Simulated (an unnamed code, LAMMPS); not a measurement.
## How settings change the result for glassy 72SiO2-17Al2O3-6BaO-6ZnO (mol %) (116 atoms)

One fixed geometry of glassy 72SiO2-17Al2O3-6BaO-6ZnO (mol %) (116 atoms) is solved on a ladder of settings. A setting counts as converged where the r.m.s. difference of forces stays under 1 % of the r.m.s. force.

Calculated with the unnamed code; Kohn-Sham DFT, PBE, PAW (set soft_2), plane waves.

### 1. Set-up

The cell holds 116 atoms: 26 Si, 12 Al, 2 Ba, 2 Zn and 74 O. Cell: a = 11.087 Å, b = 11.087 Å, c = 11.087 Å, α = 90.0°, β = 90.0°, γ = 90.0°. 116 atoms (26 Si, 12 Al, 2 Ba, 2 Zn, 74 O) placed at random at 3.22 g/cm³, melted at 4000 K for 10 ps at fixed volume with the Morse and Coulomb pair potential with partial charges (Pedone, Malavasi, Menziani, Cormack and Segre, J. Phys. Chem. B 110, 11780 (2006)). Quenched from 4000 K to 300 K at 50 K/ps and fixed volume, held 5 ps.

Before any run, some limits are plain. The quench rate of 50 K/ps far exceeds what a furnace or splat quench reaches, so expect more defects and frozen-in strain than in a real sample. The starting topology of bonds comes from the classical model, and needn't be the one that DFT or experiment would give. Only the Γ point is sampled in the main run, in a cell whose shortest periodic width is 11 Å. No spin–orbit coupling is included, so levels derived from the heavy atoms are approximate.

### 2. Making the structure

A classical potential makes the cell.

This step: classical MD, Morse and Coulomb pair potential with partial charges (Pedone, Malavasi, Menziani, Cormack and Segre, J. Phys. Chem. B 110, 11780 (2006)) (LAMMPS 22 Jul 2025 - Update 4).

Input file in.lmp:

```
# melt-quench of Si26Al12Ba2Zn2O74
units metal
atom_style charge
boundary p p p
region box block 0 11.0867 0 11.0867 0 11.0867
create_box 5 box
mass 1 28.0850   # Si
mass 2 26.9815   # Al
mass 3 137.3270   # Ba
mass 4 65.3800   # Zn
mass 5 15.9990   # O
create_atoms 1 random 26 472057 NULL overlap 1.5 maxtry 2000
create_atoms 2 random 12 472064 NULL overlap 1.5 maxtry 2000
create_atoms 3 random 2 472071 NULL overlap 1.5 maxtry 2000
create_atoms 4 random 2 472078 NULL overlap 1.5 maxtry 2000
create_atoms 5 random 74 472085 NULL overlap 1.5 maxtry 2000
pair_style hybrid/overlay pedone 5.5 coul/long 8.0
pair_coeff * * coul/long
pair_coeff 1 5 pedone 0.340554 2.006700 2.100000 1   # Si-O
pair_coeff 2 5 pedone 0.361581 1.900442 2.164818 0.9   # Al-O
pair_coeff 3 5 pedone 0.065011 1.547596 3.393410 5   # Ba-O
pair_coeff 4 5 pedone 0.001221 3.150679 2.851850 1   # Zn-O
pair_coeff 5 5 pedone 0.042395 1.379316 3.618701 22   # O-O
set type 1 charge 2.4
set type 2 charge 1.8
set type 3 charge 1.2
set type 4 charge 1.2
set type 5 charge -1.2
kspace_style pppm 1.0e-4
neigh_modify delay 0 every 1 check yes
thermo_style custom step time temp pe press density
thermo_modify norm yes
timestep 0.002
thermo 100
# [... 15 lines left out ...]
fix md all nvt temp 4000 300 0.2
run 37000 post no
unfix md
thermo 1250
fix md all nvt temp 300 300 0.2
run 2500 post no
unfix md
write_dump all custom glass.dump id type xs ys zs modify sort id
```

Run with:

```sh
$ lmp -in in.lmp -log none -nocite
```

Numbers of over 12 decimals in the logs are rounded to 6 here.

The program printed:

```text
LAMMPS (22 Jul 2025 - Update 4)
Created orthogonal box = (0 0 0) to (11.0867 11.0867 11.0867)
Created 26 atoms
Created 12 atoms
Created 2 atoms
Created 2 atoms
Created 74 atoms
PPPM initialization ...
  G vector (1/distance) = 0.38072456
  grid = 12 12 12
  estimated relative force accuracy = 7.047376e-05
   Step          Time           Temp          PotEng         Press         Density
         0   0              0             -2.8305636      703836.68      3.2210186
        91   0.182          0             -15.848247      26429.746      3.2210186
91 steps with 116 atoms
Minimization stats:
  Stopping criterion = energy tolerance
  Energy initial, next-to-last, final =
     -2.83056361613886  -15.8470629983159   -15.848246603076
  Force two-norm initial, final = 360.69493 2.5310727
  Iterations, force evaluations = 91 123
   Step          Time           Temp          PotEng         Press         Density
[... 7 lines left out ...]
      2499   4.998          4338.1544     -15.31218       101113.47      3.2210186
      3332   6.664          3443.6837     -15.362293      126300.99      3.2210186
      4165   8.33           4096.0471     -15.361936      49978.114      3.2210186
      4998   9.996          3913.949      -15.291431      86863.438      3.2210186
      5831   11.662         3791.5685     -15.249239      104701.65      3.2210186
[... 1 line left out ...]
5000 steps with 116 atoms
   Step          Time           Temp          PotEng         Press         Density
[... 12 lines left out ...]
37000 steps with 116 atoms
   Step          Time           Temp          PotEng         Press         Density
     43000   86             278.9873      -15.93894       29769.818      3.2210186
     43750   87.5           302.96335     -15.942527      28862.093      3.2210186
     45000   90             269.98187     -15.939386      38148.396      3.2210186
     45500   91             301.8706      -15.939984      28717.45       3.2210186
2500 steps with 116 atoms
```

### 3. Plane-wave single point

This run is the reference for what follows, at a cutoff of 420 eV.

Input file input.yaml:

```yaml
crystal:
  lattice:
    - [11.0867, 0.0, 0.0]
    - [0.0, 11.0867, 0.0]
    - [0.0, 0.0, 11.0867]
  atoms:
    - { symbol: Si, position: [0.40673, 0.89359, 0.7606] }
    - { symbol: Si, position: [0.37715, 0.49067, 0.98967] }
    - { symbol: Si, position: [0.71934, 0.94286, 0.63085] }
    - { symbol: Si, position: [0.26999, 0.76199, 0.04247] }
    - { symbol: Si, position: [0.9458, 0.46552, 0.91788] }
    - { symbol: Si, position: [0.94714, 0.50806, 0.48508] }
    - { symbol: Si, position: [0.97427, 0.88505, 0.43672] }
    - { symbol: Si, position: [0.71791, 0.38611, 0.1232] }
    - { symbol: Si, position: [0.76168, 0.9937, 0.2827] }
    - { symbol: Si, position: [0.38223, 0.14531, 0.54302] }
    - { symbol: Si, position: [0.19784, 0.894, 0.26748] }
    - { symbol: Si, position: [0.13239, 0.85804, 0.82747] }
    - { symbol: Si, position: [0.11293, 0.07916, 0.54194] }
    - { symbol: Si, position: [0.91645, 0.00765, 0.05163] }
    - { symbol: Si, position: [0.18192, 0.47593, 0.81498] }
    - { symbol: Si, position: [0.60433, 0.7238, 0.5088] }
    - { symbol: Si, position: [0.05778, 0.24933, 0.09252] }
    - { symbol: Si, position: [0.72027, 0.62665, 0.02545] }
    - { symbol: Si, position: [0.20811, 0.60986, 0.58578] }
    - { symbol: Si, position: [0.70393, 0.24613, 0.34532] }
    - { symbol: Si, position: [0.90219, 0.57192, 0.21795] }
    - { symbol: Si, position: [0.79251, 0.53443, 0.71078] }
    - { symbol: Si, position: [0.353, 0.83039, 0.49807] }
    - { symbol: Si, position: [0.50415, 0.86868, 0.1022] }
    - { symbol: Si, position: [0.39978, 0.41921, 0.50168] }
    - { symbol: Si, position: [0.50448, 0.14124, 0.89809] }
    - { symbol: Al, position: [0.54148, 0.40011, 0.76436] }
    - { symbol: Al, position: [0.75264, 0.23956, 0.86607] }
    - { symbol: Al, position: [0.66231, 0.71746, 0.2661] }
    - { symbol: Al, position: [0.49101, 0.0751, 0.30161] }
    - { symbol: Al, position: [0.6312, 0.20588, 0.60722] }
    - { symbol: Al, position: [0.92974, 0.77075, 0.6663] }
    - { symbol: Al, position: [0.99652, 0.25778, 0.36009] }
    - { symbol: Al, position: [0.92842, 0.04172, 0.77228] }
    - { symbol: Al, position: [0.46305, 0.35896, 0.23044] }
    - { symbol: Al, position: [0.31461, 0.1449, 0.12529] }
    - { symbol: Al, position: [0.69067, 0.94637, 0.8956] }
    - { symbol: Al, position: [0.56736, 0.65254, 0.79961] }
    - { symbol: Ba, position: [0.23102, 0.16364, 0.82837] }
    - { symbol: Ba, position: [0.20981, 0.52058, 0.27783] }
    - { symbol: Zn, position: [0.9695, 0.29261, 0.69522] }
    - { symbol: Zn, position: [0.01118, 0.7158, 0.02256] }
    - { symbol: O, position: [0.78642, 0.667, 0.16312] }
    - { symbol: O, position: [0.05868, 0.95537, 0.531] }
    - { symbol: O, position: [0.09142, 0.1497, 0.41928] }
    - { symbol: O, position: [0.44658, 0.01942, 0.8244] }
    - { symbol: O, position: [0.25606, 0.09048, 0.58039] }
    - { symbol: O, position: [0.66163, 0.91544, 0.75612] }
    - { symbol: O, position: [0.06591, 0.86069, 0.32692] }
    - { symbol: O, position: [0.19535, 0.22945, 0.07086] }
    - { symbol: O, position: [0.88231, 0.18717, 0.80714] }
    - { symbol: O, position: [0.67829, 0.28244, 0.73525] }
    - { symbol: O, position: [0.46802, 0.75979, 0.45032] }
    - { symbol: O, position: [0.06311, 0.5434, 0.8854] }
    - { symbol: O, position: [0.6428, 0.11806, 0.89689] }
    - { symbol: O, position: [0.4178, 0.4133, 0.10118] }
    - { symbol: O, position: [0.26229, 0.88414, 0.7913] }
    - { symbol: O, position: [0.71431, 0.07915, 0.5987] }
    - { symbol: O, position: [0.45382, 0.06935, 0.4451] }
    - { symbol: O, position: [0.03099, 0.13195, 0.64906] }
    - { symbol: O, position: [0.82329, 0.03137, 0.15985] }
    - { symbol: O, position: [0.84158, 0.50703, 0.58024] }
    - { symbol: O, position: [0.60674, 0.91706, 0.01992] }
    - { symbol: O, position: [0.31042, 0.6191, 0.03661] }
    - { symbol: O, position: [0.23878, 0.57601, 0.72818] }
    - { symbol: O, position: [0.2251, 0.7847, 0.17427] }
    - { symbol: O, position: [0.83558, 0.44369, 0.18366] }
    - { symbol: O, position: [0.65487, 0.09846, 0.31023] }
    - { symbol: O, position: [0.6491, 0.51004, 0.07326] }
    - { symbol: O, position: [0.84119, 0.24173, 0.34724] }
    - { symbol: O, position: [0.28197, 0.89256, 0.3845] }
    - { symbol: O, position: [0.74515, 0.31217, 0.00676] }
    - { symbol: O, position: [0.06061, 0.98608, 0.84174] }
    - { symbol: O, position: [0.66399, 0.64756, 0.39957] }
    - { symbol: O, position: [0.4545, 0.76434, 0.7966] }
    - { symbol: O, position: [0.92861, 0.76815, 0.5119] }
    - { symbol: O, position: [0.40967, 0.20647, 0.24353] }
    - { symbol: O, position: [0.44623, 0.42806, 0.36261] }
    [... 32 atom lines left out ...]
    - { symbol: O, position: [0.47308, 0.9655, 0.19886] }
    - { symbol: O, position: [0.8662, 0.97608, 0.38202] }
    - { symbol: O, position: [0.41267, 0.89837, 0.61595] }
    - { symbol: O, position: [0.69558, 0.87103, 0.282] }
    - { symbol: O, position: [0.48125, 0.42095, 0.61975] }
    - { symbol: O, position: [0.07247, 0.57176, 0.54809] }
kpoints:
  mp_grid: { grid: [1, 1, 1] }
hamiltonian:
  xc: pbe
scf:
  occupations: { method: fixed }
output:
  forces: true
  stress: true
  populations: true
  dos:
    method: { smearing: { sigma: 0.1 } }
    de: 0.1
    projected: { site_lists: { Al: [Al], Ba: [Ba], O: [O], Si: [Si], Zn: [Zn] } }
  eigenvalues: true
  write_density: true
  write_potential: true
  volumetric_format: npy
  elf: true
```

Run with:

```sh
$ dft run input.yaml --threads 4 --pin off --max-ram 8192MiB --backend cpu --events-out ev --progress --plain --runs-dir out
```

The program printed:

```text
Engine: dft, x86_64-unknown-linux-gnu
Pseudopotentials: kind: paw
Pseudopotential: Si, paw, valence charge 4, recommended cutoff 420 eV (normal), Si.paw
Pseudopotential: Al, paw, valence charge 3, recommended cutoff 420 eV (normal), Al.paw
Pseudopotential: Ba, paw, valence charge 10, recommended cutoff 420 eV (normal), Ba.paw
Pseudopotential: Zn, paw, valence charge 12, recommended cutoff 420 eV (normal), Zn.paw
Pseudopotential: O, paw, valence charge 6, recommended cutoff 420 eV (normal), O.paw
[... 5 lines on functional and potentials left out ...]
Crystal: 116 atoms, lattice volume = 1362.721 Å³
Basis set: ecut = 420 eV, 26745 PW (Γ), exchange–correlation on 150×150×150 points (8 copies of the dense FFT grid, shifted against one another)
Bands: 430, of which v1, the nominal top of the filled ones, is band 314 counted from 1 (313 counted from 0)
Symmetry: 1 space group operations
Space group: P1 (ITA 1), of the structure as read, at distance tolerance 1.1e-4 Å
k-points: 1
[... 11 lines on functional and potentials left out ...]
Initial density: superposition of atomic densities (neutral atoms: chi_scale 0, normalization atom), corrected by the library's trained network
Initial wavefunctions: pseudopotential atomic-orbital guess
Functional: x = pbe(κ = 0.804, μ = 0.219515), c = pbe(β = 0.066725)
SCF iter   1: F=—  HF=-83625.772572 eV  |F-HF|=—  |Δ(HF+E_count)|=         —  Δρ=2.46e-3  dr2=1.13e-1  ethr=1.77e-3  ⟨swp⟩=5.0  Hψ=1688  notcnv=0  defer=114
preconditioner: auto → Resta (q_TF=auto, 2.398 Å⁻¹)  ε∞=3.5  [insulator: Δε(μ)=3.601 eV  Ē_g=16.049 eV  n_scr=304 (ndim 8)  ℏωp=25.2 eV  f_vac=0.070  ε∞_Penn≈3.5]
SCF iter   2: F=—  HF=-83625.771698 eV  |F-HF|=—  |Δ(HF+E_count)|=   8.74e-4  Δρ=1.29e-3  dr2=2.96e-2  ethr=1.80e-5  ⟨swp⟩=2.0  Hψ=707  notcnv=0  defer=114
SCF iter   3: F=—  HF=-83625.772701 eV  |F-HF|=—  |Δ(HF+E_count)|=   1.00e-3  Δρ=5.82e-4  dr2=7.40e-3  ethr=4.72e-6  ⟨swp⟩=2.0  Hψ=563  notcnv=0  defer=114
SCF iter   4: F=—  HF=-83625.771843 eV  |F-HF|=—  |Δ(HF+E_count)|=   8.58e-4  Δρ=1.87e-4  dr2=5.20e-4  ethr=1.18e-6  ⟨swp⟩=2.0  Hψ=564  notcnv=0  defer=114
SCF iter   5: F=—  HF=-83625.771927 eV  |F-HF|=—  |Δ(HF+E_count)|=   8.43e-5  Δρ=1.13e-4  dr2=1.47e-4  ethr=8.27e-8  ⟨swp⟩=2.0  Hψ=562  notcnv=0  defer=113
SCF iter   6: F=—  HF=-83625.771952 eV  |F-HF|=—  |Δ(HF+E_count)|=   2.46e-5  Δρ=3.43e-5  dr2=1.45e-5  ethr=2.34e-8  ⟨swp⟩=2.0  Hψ=565  notcnv=0  defer=110
SCF iter   7: F=—  HF=-83625.769526 eV  |F-HF|=—  |Δ(HF+E_count)|=   2.43e-3  Δρ=1.51e-5  dr2=2.43e-6  ethr=2.31e-9  ⟨swp⟩=2.0  Hψ=742  notcnv=0  defer=110
SCF iter   8: F=—  HF=-83625.769528 eV  |F-HF|=—  |Δ(HF+E_count)|=   1.52e-6  Δρ=6.89e-6  dr2=5.35e-7  ethr=3.88e-10  ⟨swp⟩=2.0  Hψ=633  notcnv=0  defer=110
SCF iter   9: F=-83625.769528 eV  HF=-83625.769528 eV  |F-HF|=1.33e-8  |Δ(HF+E_count)|=   3.41e-7  Δρ=2.46e-6  dr2=7.83e-8  ethr=1.59e-11  ⟨swp⟩=22.0  Hψ=4492  notcnv=0
SCF 1 converged in 9 iterations: F = -83625.769528 eV  dr2 = 7.83e-8
  greatest PAW one-centre occupation: 0.993 electrons in one spin orbital (limit 2), on the Zn atom at site 40 (counted from 0), in its partial waves of l = 2
SCF converged after 9 iterations
Free energy (F): -83625.769528 eV
Harris-Foulkes:  -83625.769528 eV  (|F-HF|=1.33e-8)
Internal energy: -83625.769528 eV  (E = F + TS)
E sigma→0 (E₀):  -83625.769528 eV
Fermi energy:    5.223924 eV
--- Per-component energies (eV) ---
  E_band       = -1563.816464
  E_kinetic    = 15368.928352
  E_local      = -39455.777132  (includes V_loc(G=0)·N_el)
  E_nonlocal   = 5680.556810
  E_hartree    = 14798.893694
  E_xc         = -8067.847126
  E_vxc        = -9019.478733  (∫ρ·V_xc dr)
  E_paw        = -44844.801537  (= ΣΔE_a)
  E_vpaw       = -3736.015688  (= ΣTr[D̂ρ^β])
  E_aug_tail   = 0.189235  (compensation charges beyond the density's cutoff)
  E_ewald      = -27105.911824
  E_smearing   = -0.000000  (= −TS)
  E_closure    = 0.000000  (closes the sum)
  Σ components = -83625.769528   (vs F -83625.769528, Δ=0.00e0)
--- Forces (eV/Å), atoms counted from 1 ---
  atom   1  Si     0.08647906    -1.01900804     0.38169956
  atom   2  Si     0.80959260     2.90053980    -2.30605420
  atom   3  Si     1.35947640    -1.06969665    -0.39082333
  atom   4  Si     1.64258115    -1.37691847    -0.70523228
  atom   5  Si     0.53172987     0.66159452     2.88784548
  atom   6  Si     2.73686491    -0.23301934     1.98988133
  atom   7  Si    -1.21192863     0.19560309    -0.80795043
  atom   8  Si     1.09195860     2.71526286    -2.34331556
  atom   9  Si     0.60836105    -1.12445478     0.34071128
  atom  10  Si     0.68880519     2.51852643    -2.02922738
  atom  11  Si    -0.84776815     1.51726594     0.02447894
  atom  12  Si    -2.11036671     1.42890059     0.09771304
  atom  13  Si     1.23560795     4.34895065    -0.48255551
  atom  14  Si    -0.78704418    -3.94317998    -0.12826768
[...]
atom 115  O      0.55746231     0.90003825     0.58951408
  atom 116  O     -1.01835595     0.18054943    -0.72450357
  max |Σ_I F_I| component: 2.60e-4 eV/Å
--- Stress (GPa, compression-positive) ---
       12.285208       1.506570      -2.296602
        1.506569       8.421640       1.323243
       -2.296610       1.323243      13.414049
  P = ⅓ Tr σ = 11.3736 GPa (113.736 kbar)
--- Band table (eV) ---
  k-point 0: bands = ["-22.1477", "-20.7393", "-16.4585", "-15.8681", [... 414 levels ...], "15.3425", "15.3694", "15.3786", "15.3998", "15.4626", "15.4810", "15.5011", "15.5339", "15.5609", "15.5893", "15.6408", "15.6473"]
--- Löwdin populations: 116 sites ---
  site symbol       q [e]
     0     Si      2.2681
     1     Si      2.2347
     2     Si      2.2422
[...]
115      O      6.7903
  spilling = 0.011947 (of n_electrons = 628.000000)
```

The job ended after 16 s (4 threads of Intel Xeon Platinum 8559C (Emerald Rapids), shared host; peak memory 2.2 GiB).

Reading the cycles: dr2 is the Hartree energy of the density residual (eV), the measure of convergence; HF is the Harris–Foulkes estimate of the energy, which meets the free energy F at convergence.

Numbers from this run:

| Property | Result |
| --- | --- |
| free energy | -83625.7695 eV |
| free energy per atom | -720.9118 eV/atom |
| SCF cycles | 9 |
| pressure | 11.37 GPa |
| r.m.s. force component | 1.329 eV/Å |
| longest force | 5.303 eV/Å |
| Fermi energy | 5.224 eV |
| gap (highest filled to lowest empty level) | 3.536 eV |
| spilling of the projection | 0.01195 |

The r.m.s. force component of 1.3 eV/Å and the pressure of 11 GPa set the scale for the differences below.

### 4. R2SCAN+rVV10 (500 eV)

The model changes to r2SCAN+rVV10: the semilocal functional is swapped along with the treatment of dispersion, so the differences belong to both. Besides, the cutoff goes from 420 to 500 eV.

This step: Kohn-Sham DFT, r2SCAN+rVV10, PAW (set soft_2), plane waves (unnamed code).

input.yaml, as its differences from that of step 3:

```diff
@@ -10,3 +10,4 @@
 hamiltonian:
-  xc: pbe
+  xc: r2scan
+  dispersion: rvv10
 scf:
@@ -22,5 +23 @@
   eigenvalues: true
-  write_density: true
-  write_potential: true
-  volumetric_format: npy
-  elf: true
```

The program printed:

```text
[...]
Crystal: 116 atoms, lattice volume = 1362.721 Å³
Basis set: ecut = 500 eV, 34505 PW (Γ), exchange–correlation on 384×384×384 points (64 copies of the dense FFT grid, shifted against one another)
Bands: 430, of which v1, the nominal top of the filled ones, is band 314 counted from 1 (313 counted from 0)
Symmetry: 1 space group operations
[...]
k-points: 1
[...]
rVV10 density: all electrons in the spheres
[...]
SCF iter   1: F=—  HF=-83847.264288 eV  |F-HF|=—  |Δ(HF+E_count)|=         —  Δρ=7.77e-3  dr2=7.70e-1  dr2_τ=9.36e0  ethr=1.77e-3  ⟨swp⟩=5.0  Hψ=1680  notcnv=0  defer=114
[...]
SCF iter   9: F=—  HF=-83850.672354 eV  |F-HF|=—  |Δ(HF+E_count)|=   3.99e-7  Δρ=3.31e-6  dr2=1.31e-7  dr2_τ=6.26e-9  ethr=2.32e-10  ⟨swp⟩=2.0  Hψ=572  notcnv=0  defer=110
SCF iter  10: F=-83850.672354 eV  HF=-83850.672354 eV  |F-HF|=1.40e-8  |Δ(HF+E_count)|=   2.90e-9  Δρ=1.72e-6  dr2=3.27e-8  dr2_τ=3.92e-9  ethr=1.59e-11  ⟨swp⟩=19.0  Hψ=3223  notcnv=0
SCF 1 converged in 10 iterations: F = -83850.672354 eV  dr2 = 3.27e-8
[...]
SCF converged after 10 iterations
Free energy (F): -83850.672354 eV
[...]
Internal energy: -83850.672354 eV  (E = F + TS)
E sigma→0 (E₀):  -83850.672354 eV
Fermi energy:    4.808853 eV
[...]
Σ components = -83850.672354   (vs F -83850.672354, Δ=0.00e0)
--- Forces (eV/Å), atoms counted from 1 ---
  atom   1  Si    -0.02388581    -1.12342447     0.34080395
  atom   2  Si     0.80686062     2.92745089    -2.42049679
  atom   3  Si     1.37034839    -1.07270298    -0.28972381
  atom   4  Si     1.67577469    -1.36162473    -0.61942751
[...]
atom 116  O     -0.96999386     0.17326286    -0.75188029
  max |Σ_I F_I| component: 1.64e-4 eV/Å
--- Stress (GPa, compression-positive) ---
        6.004908       1.459501      -2.355886
        1.459524       2.121516       1.405366
       -2.355863       1.405372       7.012859
  P = ⅓ Tr σ = 5.0464 GPa (50.464 kbar)
--- Band table (eV) ---
[...]
--- Löwdin populations: 116 sites ---
  site symbol       q [e]
     0     Si      2.2033
     1     Si      2.1712
     2     Si      2.1814
[...]
115      O      6.8227
  spilling = 0.011957 (of n_electrons = 628.000000)
```

Wall time 2 min (4 threads); peak memory 5.5 GiB; 7.8 min of CPU time.

Keys that differ from the reference: hamiltonian.dispersion = "rvv10" and hamiltonian.xc = "r2scan".

Forces differ from the reference by 111 meV/Å r.m.s., 8.3 % of their size; the pressure by -6.3 GPa and the gap by +0.52 eV. It took 2 min and 10 cycles; the reference's time can't be set against it, since the two runs asked for unlike analyses.

(Part 1 of 3 ends here.)

[Logs are printed without paths, hosts, clocks, repeated set-up lines and the standing remarks that a program may print on its own settings, such as how far it seeks lower states.]

[Hosts, paths, dates, database ids (printed as entryN), source tags and the programs' standing remarks are cut or masked in the printed files.]
